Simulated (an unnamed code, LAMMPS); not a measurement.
## A ladder of settings on Li+ BF4- in propylene carbonate and diethyl carbonate at 400 K (222 atoms)

Aim: see how far forces, energy, pressure and gap of Li+ BF4- in propylene carbonate and diethyl carbonate at 400 K (222 atoms) move when the settings change, and what each change costs. A setting counts as converged where the r.m.s. difference of forces stays under 1 % of the r.m.s. force.

Calculated with the unnamed code; Kohn-Sham DFT, PBE+D4, PAW (set soft_2), plane waves.

Report form: the programs' logs are mostly left out.

## Step 1: Set-up

The cell holds 222 atoms: 59 C, 39 O, 106 H, 3 B, 12 F and 3 Li. Cell: a = 13.600 Å, b = 13.600 Å, c = 13.600 Å, α = 90.0°, β = 90.0°, γ = 90.0°. 6 propylene carbonate, 7 diethyl carbonate, 3 Li+, 3 BF4- placed at random, at 1.14 g/cm³; overlaps pushed apart, then 10 ps at 550 K with stiff harmonic cages for PF6 and BF4 with UFF radii; Joung-Cheatham ions (J. Phys. Chem. B 112, 9020 (2008)); MMFF94 bonds, angles, torsions, charges and radii (Halgren, J. Comput. Chem. 17, 490 (1996)) in harmonic and 12-6 forms; charges of ions scaled by 0.8. Snapshot after 30 ps at 400 K and fixed volume.

Before any run, some limits are plain. The network of contacts between molecules at the start is that of the classical potential that made the cell, and needn't be the one that DFT or experiment would give. The density was typed from a rule of thumb and may lie off the real one at this temperature. Only the Γ point is sampled, in a cell whose shortest periodic width is 14 Å.

## Step 2: Making the structure

A classical potential supplies the starting structure, since it reaches far longer times than DFT.

This step: classical MD, stiff harmonic cages for PF6 and BF4 with UFF radii; Joung-Cheatham ions (J. Phys. Chem. B 112, 9020 (2008)); MMFF94 bonds, angles, torsions, charges and radii (Halgren, J. Comput. Chem. 17, 490 (1996)) in harmonic and 12-6 forms; charges of ions scaled by 0.8 (LAMMPS 22 Jul 2025 - Update 4).

The input, in.lmp:

```
# Li+ BF4- in propylene carbonate and diethyl carbonate
units real
atom_style full
boundary p p p
bond_style harmonic
angle_style harmonic
dihedral_style opls
improper_style harmonic
special_bonds lj 0 0 0.5 coul 0 0 0.75
read_data data.lmp
neigh_modify delay 0 every 1 check yes one 4000
comm_modify cutoff 12.0
timestep 0.5
thermo_style custom step time temp pe press density
thermo_modify norm yes
# push overlapping molecules apart
pair_style soft 2.6
pair_coeff * * 0.0
variable a equal ramp(1,60)
fix ad all adapt 1 pair soft a * * v_a
velocity all create 550 653242 mom yes dist gaussian
fix lim all nve/limit 0.03
fix lan all langevin 550 550 50 653243 zero yes
thermo 1000
run 3000 post no
unfix ad
pair_style lj/cut/coul/long 9.0
pair_modify mix arithmetic tail yes
pair_coeff 1 1 0.0678 3.3680   # C
pair_coeff 2 2 0.0763 3.0430   # O
pair_coeff 3 3 0.0678 3.4070   # C
pair_coeff 4 4 0.0763 2.9870   # O
pair_coeff 5 5 0.0216 2.5400   # H
pair_coeff 6 6 0.1800 3.6375   # B
# [... 20 lines left out ...]
compute msd all msd com yes
thermo 7500
fix md all nvt temp 400 400 100
run 30000 post no
print "== T400: mean square displacement over the hold $(c_msd[4]:%.2f) A^2"
unfix md
uncompute msd
write_dump all custom T400.dump id type xs ys zs modify sort id
```

Run with:

```sh
$ lmp -in in.lmp -log none -nocite
```

The input also reads data.lmp (atoms, bonds and types; not printed here).

## Step 3: Plane-wave single point

The first run fixes the reference, at a cutoff of 420 eV.

The input, input.yaml:

```yaml
crystal:
  lattice:
    - [13.59954, 0.0, 0.0]
    - [0.0, 13.59954, 0.0]
    - [0.0, 0.0, 13.59954]
  atoms:
    - { symbol: C, position: [0.66344, 0.89549, 0.29679] }
    - { symbol: C, position: [0.56436, 0.84822, 0.30709] }
    - { symbol: O, position: [0.56681, 0.75833, 0.36219] }
    - { symbol: C, position: [0.48055, 0.70533, 0.35918] }
    - { symbol: O, position: [0.40169, 0.73274, 0.32715] }
    - { symbol: O, position: [0.49464, 0.61243, 0.39176] }
    - { symbol: C, position: [0.41295, 0.55619, 0.41163] }
    - { symbol: C, position: [0.41911, 0.47243, 0.34069] }
    - { symbol: H, position: [0.66253, 0.96924, 0.26538] }
    - { symbol: H, position: [0.71406, 0.84709, 0.26356] }
    - { symbol: H, position: [0.6876, 0.90974, 0.37658] }
    - { symbol: H, position: [0.53632, 0.82869, 0.23653] }
    - { symbol: H, position: [0.52121, 0.90226, 0.35906] }
    - { symbol: H, position: [0.41915, 0.52914, 0.48751] }
    - { symbol: H, position: [0.34268, 0.59376, 0.4078] }
    - { symbol: H, position: [0.42874, 0.49451, 0.25984] }
    - { symbol: H, position: [0.3532, 0.43175, 0.34748] }
    - { symbol: H, position: [0.48704, 0.43077, 0.35892] }
    - { symbol: C, position: [0.00661, 0.29083, 0.77534] }
    - { symbol: C, position: [0.03882, 0.26264, 0.88104] }
    - { symbol: O, position: [0.05868, 0.15751, 0.88758] }
    - { symbol: C, position: [0.14386, 0.15107, 0.94435] }
    - { symbol: O, position: [0.18529, 0.21501, 0.99479] }
    - { symbol: O, position: [0.18207, 0.06322, 0.93637] }
    - { symbol: C, position: [0.28274, 0.05516, 0.9741] }
    - { symbol: C, position: [0.33342, 0.95383, 0.95246] }
    - { symbol: H, position: [0.07302, 0.29352, 0.72498] }
    - { symbol: H, position: [0.96615, 0.35775, 0.77054] }
    - { symbol: H, position: [0.95646, 0.23146, 0.75169] }
    - { symbol: H, position: [0.975, 0.27779, 0.93272] }
    - { symbol: H, position: [0.09757, 0.3157, 0.90758] }
    - { symbol: H, position: [0.32395, 0.11571, 0.94049] }
    [... 184 atom lines left out ...]
    - { symbol: F, position: [0.22777, 0.17525, 0.505] }
    - { symbol: F, position: [0.17523, 0.21674, 0.37126] }
    - { symbol: F, position: [0.07471, 0.2054, 0.518] }
    - { symbol: Li, position: [0.22328, 0.07417, 0.35099] }
    - { symbol: Li, position: [0.26433, 0.73888, 0.3303] }
    - { symbol: Li, position: [0.19165, 0.08156, 0.61267] }
kpoints:
  mp_grid: { grid: [1, 1, 1] }
hamiltonian:
  xc: pbe
  dispersion: d4
scf:
  occupations: { method: fixed }
output:
  forces: true
  stress: true
  populations: true
  dos:
    method: { smearing: { sigma: 0.1 } }
    de: 0.1
    projected: { site_lists: { B: [B], C: [C], F: [F], H: [H], Li: [Li] } }
  eigenvalues: true
  write_density: true
  write_potential: true
  volumetric_format: npy
```

Run with:

```sh
$ dft run input.yaml --threads 4 --pin off --max-ram 8192MiB --backend cpu --events-out ev --progress --plain --runs-dir out
```

Wall time 70 s (4 threads of Arm Neoverse V2, shared host); peak memory 3.8 GiB.

The program notes that the exchange-correlation potential is rough where the density is thin.

Numbers from this run:

```yaml
free_energy: -49416.8407 eV
free_energy_per_atom: -222.5984 eV/atom
scf_cycles: 11
pressure: 0.7768 GPa
r_m_s_force_component: 1.011 eV/Å
longest_force: 4.328 eV/Å
fermi_energy: -1.422 eV
spacing_of_highest_filled_and_lowest_empty_level: 4.923 eV
spilling_of_the_projection: 0.01217
```

The r.m.s. force component of 1.0 eV/Å and the pressure of 0.78 GPa set the scale for the differences below.

## Step 4: Cutoff 200 eV

The basis is cut, and this run measures the price in accuracy. It goes from 420 to 200 eV.

input.yaml, as its differences from that of step 3:

```diff
@@ -23,4 +23,3 @@
   eigenvalues: true
-  write_density: true
-  write_potential: true
-  volumetric_format: npy
+basis:
+  ecutwfc: "200 eV"
```

It took 30 s on 4 threads; peak memory 1.5 GiB; 1.9 min of CPU time.

The program notes that the cutoff lies under the one recommended for these potentials.

Forces differ from the reference by 796 meV/Å r.m.s., 79 % of their size, far over a tolerance of 1 %; the energy by +2308 meV/atom, the pressure by +1.4 GPa and the gap by +0.025 eV. The setting is coarser than the default on purpose.

## Step 5: Support functions low

With localised support functions most steps grow linearly with size, though the diagonalisation grows faster unless the density matrix is cut; this run measures error and cost at this size.

This step: Kohn-Sham DFT, PBE+D4, PAW (set soft_2), localised support functions (low) (unnamed code).

input.yaml, the sections that differ from step 4:

```yaml
scf:
  occupations: { method: fixed }
  eigensolver: { kind: { support_functions: { accuracy: low } } }
  max_iter: 150
output:
  forces: true
  stress: true
  populations: true
  dos:
    method: { smearing: { sigma: 0.15 } }
    de: 0.1
    projected: { site_lists: { B: [B], C: [C], F: [F], H: [H], Li: [Li] } }
  eigenvalues: true
# crystal, kpoints, hamiltonian: as in step 4
# basis: removed
```

Elapsed: 4.6 min, on 4 threads; peak memory 6.8 GiB; 18 min of CPU time.

The program notes that the band table was not solved further than the SCF left it, no search for missed states was made and it switched symmetry off.

Keys that differ from the reference: support_functions.accuracy = "low" and scf.max_iter = 150.

Forces differ from the reference by 5.9 meV/Å r.m.s., 0.58 % of their size, within a tolerance of 1 %; the energy by -4.5 meV/atom and the pressure by -0.026 GPa. It took 4.6 min and 15 cycles; the reference's time can't be set against it, since the two runs asked for unlike analyses.

## Step 6: Dispersion off

The dispersion term is taken out, to show its share in the forces. Such a term doesn't depend on the density, so the levels stay.

This step: Kohn-Sham DFT, PBE, PAW (set soft_2), plane waves (unnamed code).

input.yaml, the sections that differ from step 5:

```yaml
hamiltonian:
  xc: pbe
scf:
  occupations: { method: fixed }
output:
  forces: true
  stress: true
  populations: intrinsic
  dos:
    method: { smearing: { sigma: 0.08 } }
    de: 0.1
    projected: { site_lists: { B: [B], C: [C], F: [F], H: [H], Li: [Li] } }
  eigenvalues: true
# crystal, kpoints: as in step 5
```

It took 67 s on 4 threads; peak memory 3.8 GiB; 4.3 min of CPU time.

Forces differ from the reference by 5.9 meV/Å r.m.s., 0.59 % of their size; the pressure by +0.62 GPa.

## Step 7: Functional PBEsol+D4

PBEsol restores the gradient expansion of exchange for slowly varying densities and usually gives shorter bonds in solids than PBE. Besides, the parameters of the dispersion term change with the functional.

This step: Kohn-Sham DFT, PBEsol+D4, PAW (set soft_2), plane waves (unnamed code).

input.yaml, the sections that differ from step 6:

```yaml
hamiltonian:
  xc: pbesol
  dispersion: d4
output:
  forces: true
  stress: true
  populations: true
  dos:
    method: { smearing: { sigma: 0.15 } }
    de: 0.1
    projected: { site_lists: { B: [B], C: [C], F: [F], H: [H], Li: [Li] } }
  eigenvalues: true
# crystal, kpoints, scf: as in step 6
```

The job ended after 73 s (4 threads; peak memory 3.8 GiB).

Forces differ from the reference by 136 meV/Å r.m.s., 13 % of their size; the pressure by -0.75 GPa and the gap by -0.016 eV.

## Step 8: What each setting buys

Each row is set against the plane-wave reference (Kohn-Sham DFT, PBE+D4, PAW (set soft_2), plane waves; r.m.s. force component 1.01 eV/Å). Energies are set beside the reference only for runs with its functional, potentials and electron count. The program adds a Pulay correction for the finite basis to its stress, so pressure follows the cutoff otherwise than in a code without one. Times are for 4 threads of Arm Neoverse V2, shared host. The reference's time includes grids, which some other runs skip.

```
                  run  Δ force, r.m.s. (meV/Å)  share of r.m.s. force (%)  Δ energy (meV/atom)  Δ pressure (GPa)  Δ gap (eV)  cycles     time  host memory (GiB)
            reference                        -                          -                    -                 -           -      11     70 s                3.8
        cutoff 200 eV                      796                       78.8                 2308              1.36      0.0247      11     30 s                1.5
support functions low                     5.88                      0.582                -4.49           -0.0259     -0.0033      15  4.6 min                6.8
       dispersion off                     5.95                      0.589                    -             0.615           0      11     67 s                3.8
 functional PBEsol+D4                      136                       13.4                    -            -0.751     -0.0159      11     73 s                3.8
```

## Step 9: What the reference run shows

With the settings judged, the reference run is read for its physics.

Neighbours are counted within 1.34 Å (H-C), 1.85 Å (C-C), 1.73 Å (C-O), 2.48 Å (O-Li), 1.72 Å (F-B), 2.33 Å (F-Li).

Length of the force by element and coordination:

| element | coordination | atoms | mean length of the force (eV/Å) | spread | least | most |
| --- | --- | --- | --- | --- | --- | --- |
| B | all | 3 | 1.67 | 0.235 | 1.34 | 1.87 |
| C | all | 59 | 2.15 | 0.894 | 0.67 | 4.33 |
| C | 3 | 13 | 1.93 | 1.03 | 0.778 | 3.74 |
| C | 4 | 46 | 2.22 | 0.841 | 0.67 | 4.33 |
| F | all | 12 | 1.72 | 0.996 | 0.459 | 3.83 |
| F | 1 | 6 | 1.55 | 0.542 | 0.831 | 2.35 |
| F | 2 | 5 | 1.76 | 1.36 | 0.459 | 3.83 |
| F | 3 | 1 | 2.58 | 0 | 2.58 | 2.58 |
| H | all | 106 | 1.05 | 0.539 | 0.179 | 2.95 |
| Li | all | 3 | 0.286 | 0.162 | 0.163 | 0.514 |
| Li | 4 | 2 | 0.171 | 0.0087 | 0.163 | 0.180 |
| Li | 5 | 1 | 0.514 | 0 | 0.514 | 0.514 |
| O | all | 39 | 1.79 | 0.889 | 0.371 | 3.80 |
| O | 1 | 7 | 1.52 | 0.682 | 0.822 | 2.76 |
| O | 2 | 32 | 1.85 | 0.918 | 0.371 | 3.80 |

Löwdin charges by element and coordination (they lack the spilled electrons, 0.037 e an atom on average):

```
element  coordination  atoms  mean charge (e)  spread   least    most
      B           all      3            0.879  0.0058   0.873   0.886
      C           all     59          -0.0074   0.427  -0.494   0.735
      C             3     13            0.705  0.0169   0.678   0.735
      C             4     46           -0.209   0.223  -0.494   0.109
      F           all     12           -0.382  0.0141  -0.404  -0.345
      F             1      6           -0.381  0.0061  -0.388  -0.373
      F             2      5           -0.380  0.0194  -0.404  -0.345
      F             3      1           -0.398       0  -0.398  -0.398
      H           all    106            0.195  0.0173   0.159   0.233
     Li           all      3            0.789  0.0179   0.765   0.807
     Li             4      2            0.801  0.0062   0.795   0.807
     Li             5      1            0.765       0   0.765   0.765
      O           all     39           -0.319  0.0763  -0.467  -0.223
      O             1      7           -0.426  0.0288  -0.467  -0.377
      O             2     32           -0.296  0.0623  -0.452  -0.223
```

Density of states as counts of states in windows of 1 eV (from the Fermi level), total and the larger projections:

| from (eV) | to (eV) | total | C p | H s | F p | C s |
| --- | --- | --- | --- | --- | --- | --- |
| -14 | -13 | 20.7 | 2.0 | 3.5 | 0.0 | 10.7 |
| -13 | -12 | 12.0 | 1.2 | 2.8 | 0.0 | 6.4 |
| -12 | -11 | 14.8 | 2.2 | 3.2 | 0.0 | 6.6 |
| -11 | -10 | 14.8 | 3.0 | 2.9 | 0.0 | 4.7 |
| -10 | -9 | 24.7 | 6.1 | 3.5 | 0.0 | 5.6 |
| -9 | -8 | 15.5 | 3.6 | 3.4 | 0.0 | 4.2 |
| -8 | -7 | 32.4 | 10.6 | 4.4 | 3.1 | 2.5 |
| -7 | -6 | 50.7 | 17.7 | 5.7 | 3.4 | 1.7 |
| -6 | -5 | 50.8 | 13.3 | 4.5 | 11.0 | 0.9 |
| -5 | -4 | 51.3 | 23.2 | 7.4 | 2.1 | 0.4 |
| -4 | -3 | 84.3 | 32.8 | 14.6 | 12.1 | 0.5 |
| -3 | -2 | 74.9 | 25.7 | 13.5 | 17.7 | 0.4 |
| -2 | -1 | 75.4 | 15.9 | 10.2 | 16.6 | 0.3 |
| -1 | 0 | 43.8 | 6.4 | 4.2 | 0.5 | 0.2 |
| 0 | 1 | 0.9 | 0.1 | 0.0 | 0.0 | 0.0 |
| 1 | 4 | 0.0 | 0.0 | 0.0 | 0.0 | 0.0 |
| 4 | 5 | 4.0 | 1.9 | 0.2 | 0.0 | 0.1 |

With fixed occupations the program's Fermi level is the highest filled level; weight inside the gap is the broadening of levels at its edges.

Between -26 and -14 eV lie 105 more states.

Not all projections were asked for or kept, so they needn't add up to the total.

The levels nearest the highest filled one (over half full), pooled over k-points and spins:

| level less the highest filled one (eV) | occupation |
| --- | --- |
| -0.452 | 2 |
| -0.336 | 2 |
| -0.310 | 2 |
| -0.275 | 2 |
| -0.0789 | 2 |
| 0 | 2 |
| 4.92 | 0 |
| 4.92 | 0 |
| 5.10 | 0 |
| 5.19 | 0 |
| 5.24 | 0 |
| 5.26 | 0 |

Electrostatic potential energy in the bc plane at fractional x = 0.223, with atoms of O and C and H and B and F and Li within 0.2 Å of it. With pseudopotentials it is smooth inside the atoms' cores, unlike the true potential.

Ten even steps from '0' (-33 eV) to '9' (6 eV), each cell a mean:
```
863378875689999999999999999999999999999
963378899999999999999999999999999999999
998899999999999999999999999999999999999
999999999999999999999999999999999999999
999997789997579999999999999999999989999
999950017785248999999988999999999989999
999972137788889999999999999999999999999
998888888899999999999999999999999999999
986357899999999999999999999999999999999
986457899999999999999987899999999998999
998888546999999999999985589999999853378
359996000788412799999998899999998700024
007998424768412799999998889999996542340
358889998889999999999999866899986588885
874358986689999999999999855888899999999
861027997799999999999999998865689999999
987678999999986899999999999876788999999
999999999999953799998777768999853687789
999999999988635889986101215999975651158
999999999802413666775000568999999851158
999999999867866100466556899999999987789
999999999999997201588999999999999999999
999999998899997037899999999999999999999
988889973489998579999999999999999999999
```
Columns run along b (13.6 Å; values clipped at the 3rd and 97th percentile), rows up along c (13.6 Å). Atoms in or near the plane, at fractional coordinates: O at (0.15, 0.74), C at (0.42, 0.12), C at (0.56, 0.19), H at (0.26, 0.17), H at (0.39, 0.04), B at (0.91, 0.51), F at (0.00, 0.47), F at (0.18, 0.50), Li at (0.07, 0.35).

[end of part 1 of 2]

[Logs are printed without paths, hosts, clocks, repeated set-up lines and the standing remarks that a program may print on its own settings, such as how far it seeks lower states.]

[Hosts, paths, dates, database ids (printed as entryN), source tags and the programs' standing remarks are cut or masked in the printed files.]

[The MMFF94 radii named for the starting cell were scaled by 0.96; in molecules described by MMFF94, hydrogen bound to N, O or S took a small fixed 12-6 site in their place.]
